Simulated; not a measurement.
# Bands by layer and vacuum level of the (001) face of LiPd (slab Li3Pd4), part 3 of 3

Wanted: the bands by layer, the work function or ionisation potential, and valence spectra of the (001) face of LiPd (slab Li3Pd4). Spin–orbit coupling is left out of the bands unless a step names it.

DFT, LDA, plane-wave PAW, default files, scalar-relativistic.

So far, work function, upper face (eV): step 3 (relaxation) 5.80.

### 4. Bands by layer (continued)

Regions along c: top from 15.8 to 22.8 Å, middle from 9.7 to 15.7 Å.

States with weight above 0.08 nearest the zero at K of the zone, within the window kept, -5.8 to 2.0 eV (levels that the program groups as degenerate share a row):

```
E (eV)  weight, total  weight, top  weight, middle
 -2.33           1.00         0.43            0.13
 -2.33           1.00         0.43            0.13
 -2.27           1.00         0.08            0.82
 -2.07           1.00         0.49            0.01
 -2.07           1.00         0.49            0.01
 -2.03           1.00         0.50            0.00
 -2.03           1.00         0.50            0.00
 -1.85           1.00         0.14            0.70
 -1.10           1.00         0.47            0.07
 -1.03           1.00         0.42            0.16
```

States with weight above 0.08 nearest the zero at Γ of the zone, within the window kept, -5.8 to 2.0 eV (levels that the program groups as degenerate share a row):

```
E (eV)  weight, total  weight, top  weight, middle
 -2.12           2.00         1.00            0.00
 -1.99           1.00         0.36            0.28
 -0.98           2.00         0.02            1.94
 -0.96           2.00         0.02            1.94
 -0.81           1.00         0.29            0.37
 -0.37           2.00         1.00            0.00
 -0.37           2.00         1.00            0.00
  0.31           1.00         0.26            0.47
  1.60           1.00         0.45            0.09
  1.85           1.00         0.39            0.20
```

States with weight above 0.08 nearest the zero at M of the zone, within the window kept, -5.8 to 2.0 eV (levels that the program groups as degenerate share a row):

```
E (eV)  weight, total  weight, top  weight, middle
 -1.20           1.00         0.45            0.10
 -1.08           1.00         0.39            0.22
 -0.86           1.00         0.50            0.00
 -0.86           1.00         0.50            0.00
  0.07           1.00         0.00            1.00
  0.07           1.00         0.00            1.00
  0.44           1.00         0.50            0.00
  0.44           1.00         0.50            0.00
  1.05           1.00         0.07            0.82
  1.44           1.00         0.18            0.61
```

The largest force component on a free atom is 0.058 eV/Å, a little over the usual target of 0.03 eV/Å. The work function differs by 0.06 eV from that of the relaxation's coarser mesh, a measure of the mesh error. At the Fermi level the DOS is 3.09 states/eV a cell, and on the broadened curves Pd 4d holds 72 % of the total there.

### 5. Density and potential on the grid

The density, the localisation function and the potential are written on the grid, to look at the bonding.

input.yaml

```yaml
crystal:
  lattice:
    - [2.7673, 0.0, 0.0]
    - [-1.38365, 2.3965520999, 0.0]
    - [0.0, 0.0, 25.3918]
  atoms:
    - { symbol: Pd, position: [0.0, 0.0, 0.7396931623] }
    - { symbol: Li, position: [0.3333333333, 0.6666666667, 0.6635876048] }
    - { symbol: Pd, position: [0.0, 0.0, 0.581337282] }
    - { symbol: Li, position: [0.3333333333, 0.6666666667, 0.5] }
    - { symbol: Pd, position: [0.0, 0.0, 0.418662718] }
    - { symbol: Li, position: [0.3333333333, 0.6666666667, 0.3364123952] }
    - { symbol: Pd, position: [0.0, 0.0, 0.2603068377] }
kpoints:
  mp_grid: { grid: [18, 18, 1] }
scf:
  occupations: { method: fermi_dirac, width: 0.05 }
  n_extra_bands: 8
hamiltonian:
  xc: lda
  pseudopotentials: { kind: paw }
output:
  forces: true
  write_density: true
  write_potential: true
  elf: true
  volumetric_format: npy
```

Run with:

```bash
dft run input.yaml --threads 2 --pin off --max-ram 6144MiB --backend cpu --events-out ev --progress --plain --runs-dir out
```

Numbers of over 12 decimals in the logs are rounded to 6 here.

Output:

```text
[...]
Crystal: 7 atoms, lattice volume = 168.398 Å³
Basis set: ecut = 420 eV, 3313 PW (Γ)
Bands: 49, of which v1, the nominal top of the filled ones, is band 41 counted from 1 (40 counted from 0)
Symmetry: 12 space group operations
[...]
k-points: 37 of 324 (time reversal used)
[...]
SCF iter   1: F=—  HF=-27984.740138 eV  |F-HF|=—  |Δ(HF+E_count)|=         —  Δρ=1.23e-2  dr2=1.35e0  ethr=1.77e-3  ⟨swp⟩=10.1  Hψ=8170  notcnv=0  defer=14
[...]
SCF iter   9: F=-27984.655949 eV  HF=-27984.655949 eV  |F-HF|=8.10e-8  |Δ(HF+E_count)|=   1.04e-6  Δρ=4.20e-6  dr2=9.17e-8  ethr=1.23e-10  ⟨swp⟩=18.9  Hψ=14199  notcnv=0
SCF 1 converged in 9 iterations: F = -27984.655949 eV  dr2 = 9.17e-8
[...]
SCF converged after 9 iterations
Free energy (F): -27984.655949 eV
[...]
Internal energy: -27984.630419 eV  (E = F + TS)
E sigma→0 (E₀):  -27984.643184 eV
Entropy (-TS):   -0.025531 eV (-3.647 meV/atom)
Fermi energy:    4.758987 eV
[...]
--- Forces (eV/Å), atoms counted from 1 ---
  atom   1  Pd    -0.00000000    -0.00000000     0.02908017
  atom   2  Li    -0.00000000     0.00000000    -0.05756445
  atom   3  Pd     0.00000000    -0.00000000    -0.12385585
  atom   4  Li     0.00000000     0.00000000     0.00000000
  atom   5  Pd     0.00000000    -0.00000000     0.12385585
  atom   6  Li    -0.00000000    -0.00000000     0.05756445
  atom   7  Pd    -0.00000000    -0.00000000    -0.02908017
  max |Σ_I F_I| component: 4.74e-17 eV/Å
--- Band table (eV; the first three rows and the last of 37) ---
  k-point 0: bands = [... 37 lower, 3.8003, 3.8003, 3.9535, 4.3870, 4.3870, 4.3870, 4.3870, 5.0685, ... 4 higher]
  k-point 1: bands = [... 37 lower, 3.7568, 3.7845, 4.1735, 4.2017, 4.3603, 4.3715, 4.3716, 5.3349, ... 4 higher]
  k-point 2: bands = [... 37 lower, 3.7087, 3.7395, 3.8209, 3.8228, 4.3273, 4.3273, 4.8013, 5.8594, ... 4 higher]
  k-point 36: bands = [... 37 lower, 3.6561, 3.7262, 8.1929, 8.4912, 8.7238, 8.8032, 9.3468, 10.1248, ... 4 higher]
```

Wall time 18 s (2 threads of Arm Neoverse V2, shared host); peak memory 0.5 GiB; 37 s of CPU time.

ELF in the ca plane at fractional y = 1.000, with atoms of Pd within 0.2 Å of it. It is the smooth field of the valence electrons, not physical close to the nuclei.

Values, 5 rows by 16 columns, each cell a mean:
```
0.00 0.00 0.00 0.00 0.04 0.22 0.48 0.43 0.28 0.29 0.48 0.41 0.25 0.30 0.47 0.43
0.00 0.00 0.00 0.00 0.04 0.16 0.31 0.29 0.10 0.21 0.31 0.28 0.10 0.19 0.30 0.28
0.00 0.00 0.00 0.00 0.03 0.14 0.22 0.24 0.05 0.17 0.23 0.24 0.06 0.15 0.23 0.24
0.00 0.00 0.00 0.00 0.04 0.18 0.41 0.34 0.16 0.24 0.41 0.33 0.16 0.23 0.39 0.35
0.00 0.00 0.00 0.00 0.04 0.24 0.43 0.43 0.31 0.30 0.43 0.42 0.27 0.31 0.44 0.43
```
Columns run along c (16.0 Å, from fractional 0.00 to 0.63 of the cell), rows up along a (2.8 Å). Atoms in or near the plane, at fractional coordinates: Pd at (0.58, 0.00), Pd at (0.42, 0.00), Pd at (0.26, 0.00).

Valence density in the ca plane at fractional y = 1.000, with atoms of Pd within 0.2 Å of it. It is the smooth field of the valence electrons, not physical close to the nuclei.

Ten even steps from '0' (0 e/Å³) to '9' (13 e/Å³), each cell a mean:
```
00000000000000002686100000016862000000048730
00000000000000000232000000002320000000013310
00000000000000000000000000000000000000000000
00000000000000000000000000000000000000000000
00000000000000000000000000000000000000000000
00000000000000000121000000001210000000001100
00000000000000001564100000014641000000036620
00000000000000002897200000027972000000159940
```
Columns run along c (16.0 Å, from fractional 0.00 to 0.63 of the cell), rows up along a (2.8 Å). Atoms in or near the plane, at fractional coordinates: Pd at (0.58, 0.00), Pd at (0.42, 0.00), Pd at (0.26, 0.00).

Electrostatic potential energy in the ca plane at fractional y = 1.000, with atoms of Pd within 0.2 Å of it. With pseudopotentials it is smooth inside the atoms' cores, unlike the true potential.

Ten even steps from '0' (-57 eV) to '9' (10 eV), each cell a mean:
```
99999999999999985101589999851015899999620037
99999999999999997434799999974347999999853368
99999999999999999778999999987778999899987789
99999999999999999999999889999999998899999999
99999999999999999888999899998889998899998899
99999999999999998546899999985458999999865578
99999999999999985202689999862025899999731148
99999999999999984000489999840004899999610027
```
Columns run along c (16.0 Å, from fractional 0.00 to 0.63 of the cell; values clipped at the 3rd and 97th percentile), rows up along a (2.8 Å). Atoms in or near the plane, at fractional coordinates: Pd at (0.58, 0.00), Pd at (0.42, 0.00), Pd at (0.26, 0.00).

### 6. Other settings

This step: DFT, LDA, plane-wave PAW, default files, scalar-relativistic; changed: basis.ecutrho_ratio = 9, kpoints.mp_grid.grid = [14, 14, 1].

Other settings are tried.

input.yaml: that of step 5 with these lines changed.

```diff
@@ -14,3 +14,3 @@
 kpoints:
-  mp_grid: { grid: [18, 18, 1] }
+  mp_grid: { grid: [14, 14, 1] }
 scf:
@@ -23,5 +23,10 @@
   forces: true
-  write_density: true
   write_potential: true
-  elf: true
-  volumetric_format: npy
+  volumetric_format: []
+  dos:
+    projected: true
+    de: 0.05
+    e_range: [-30, 12]
+    method: { smearing: { sigma: 0.15, scheme: gaussian } }
+basis:
+  ecutrho_ratio: 9
```

Output:

```text
[...]
Crystal: 7 atoms, lattice volume = 168.398 Å³
Basis set: ecut = 420 eV, 3313 PW (Γ)
Bands: 49, of which v1, the nominal top of the filled ones, is band 41 counted from 1 (40 counted from 0)
Symmetry: 12 space group operations
[...]
k-points: 24 of 196 (time reversal used)
[...]
SCF iter   1: F=—  HF=-27984.714576 eV  |F-HF|=—  |Δ(HF+E_count)|=         —  Δρ=1.13e-2  dr2=8.63e-1  ethr=1.77e-3  ⟨swp⟩=10.4  Hψ=5266  notcnv=0  defer=11
[...]
SCF iter   9: F=-27984.651942 eV  HF=-27984.651942 eV  |F-HF|=1.33e-8  |Δ(HF+E_count)|=   3.89e-7  Δρ=4.61e-6  dr2=5.35e-8  ethr=1.23e-10  ⟨swp⟩=18.0  Hψ=8949  notcnv=0
SCF 1 converged in 9 iterations: F = -27984.651942 eV  dr2 = 5.35e-8
[...]
WARN: The output density's exchange-correlation potential varies sharply where the density is thin. Do not read a vacuum level from v_tot or v_xc, or from such a field of the output density. On a cell that repeats whose density bears no net charge and no dipole along the vacuum's axis use v_es (v_loc + v_h of the components); under efield.dipole_correction with no amplitude use v_es + v_field, which holds any externa [...]
SCF converged after 9 iterations
Free energy (F): -27984.651942 eV
[...]
Internal energy: -27984.629110 eV  (E = F + TS)
E sigma→0 (E₀):  -27984.640526 eV
Entropy (-TS):   -0.022832 eV (-3.262 meV/atom)
Fermi energy:    4.819675 eV
[...]
--- Forces (eV/Å), atoms counted from 1 ---
  atom   1  Pd    -0.00000000    -0.00000000     0.04176826
  atom   2  Li    -0.00000000     0.00000000    -0.09425746
  atom   3  Pd     0.00000000    -0.00000000    -0.11105762
  atom   4  Li     0.00000000     0.00000000     0.00000000
  atom   5  Pd     0.00000000    -0.00000000     0.11105762
  atom   6  Li     0.00000000    -0.00000000     0.09425746
  atom   7  Pd    -0.00000000    -0.00000000    -0.04176826
  max |Σ_I F_I| component: 8.79e-17 eV/Å
--- Band table (eV; the first three rows and the last of 24) ---
  k-point 0: bands = [... 37 lower, 3.8866, 3.8866, 3.9845, 4.3695, 4.3695, 4.3695, 4.3695, 5.0996, ... 4 higher]
  k-point 1: bands = [... 37 lower, 3.8322, 3.8607, 4.0777, 4.0854, 4.3441, 4.3442, 4.5235, 5.5050, ... 4 higher]
  k-point 2: bands = [... 37 lower, 3.5739, 3.5740, 3.7556, 3.7890, 4.2737, 4.2738, 5.1188, 6.2245, ... 4 higher]
  k-point 23: bands = [... 37 lower, 3.6465, 3.7301, 8.0671, 8.3373, 8.5379, 9.0167, 9.4487, 10.1767, ... 4 higher]
```

The job ended after 10 s (2 threads; peak memory 0.53 GiB).

Residual by cycle:

cycle, log10 residual and a bar from the least value:
```
        1       -0.1 ##############################
        2       -0.3 #############################
        3       -1.4 ########################
        4       -2.8 ###################
        5       -3.4 ################
        6       -3.9 ##############
        7       -5.9 ######
        8       -6.7 ###
        9       -7.3
```

The setting was moved on purpose (basis.ecutrho_ratio = 9 and kpoints.mp_grid.grid = [14, 14, 1]), yet the run converged, and its energy lies within 1 meV an atom of the base run's, at the same geometry.

Side by side:

```
                                                                             quantity   this run  sound run  difference
                                                                     free energy (eV)  -27984.65  -27984.66     0.00401
                                                         energy at zero smearing (eV)  -27984.64  -27984.64     0.00266
                                                                smearing term TS (eV)   0.022832   0.025531    -0.00270
                                                                    Fermi energy (eV)     4.8197     4.7590      0.0607
                                                               gap by band count (eV)    -4.6500    -4.9000       0.250
share of occupied states in no projected shell (of the occupied states in the window)     0.0478     0.0482     -4.0e-4
                                              DOS at the Fermi level (states/eV/cell)     2.8316     3.0922      -0.261
                                                       work function, upper face (eV)     5.6392     5.7356     -0.0964
                                                       work function, lower face (eV)     5.6392     5.7356     -0.0964
```

The two runs differ clearly in the gap by band count: -4.65 eV against -4.90 eV.

### 7. Outcome

- work function: 5.74 eV
- states held at the top: -0.37 eV at Γ (50 % on each face); -0.37 eV at Γ (50 % on each face); 0.44 eV at M (50 % on each face); 0.44 eV at M (50 % on each face)
- Pd 4d centre of the filled part above −10 eV, from the plotted curve, layer 1: -1.92 eV
- Pd 4d centre of the filled part above −10 eV, from the plotted curve, layer 3: -2.48 eV

In words: The Fermi level of the (001) face of LiPd (slab Li3Pd4) lies 5.74 eV below the vacuum. 16 levels of weight over 0.3 between −3.0 and 2.0 eV at the labelled points keep to the outer layers (over 36 % in the top region, under 6 % in the middle), as surface states do (in so thin a slab a quantum-well level with a node in the middle can look the same); of these the nearest to the zero is at -0.37 eV (Γ). Small or evenly spaced maxima in the DOS and spectra can be ripples of the k-mesh or the slab's few quantum-well levels. Spin–orbit coupling is left out, which matters for the heavy atoms here. The slab's own atoms span 12.2 Å, so bulk bands appear as a few quantum-well levels, and states of the two faces can mix.

[Logs are printed without paths, hosts, clocks, repeated set-up lines and the standing remarks that a program may print on its own settings, such as how far it seeks lower states.]

[Hosts, paths, dates, database ids (printed as entryN), source tags and the programs' standing remarks are cut or masked in the printed files.]

[Maps of the electrostatic potential energy from the program leave out the sawtooth potential of an applied field or a dipole correction, so their vacuum need not be flat; work functions include it.]
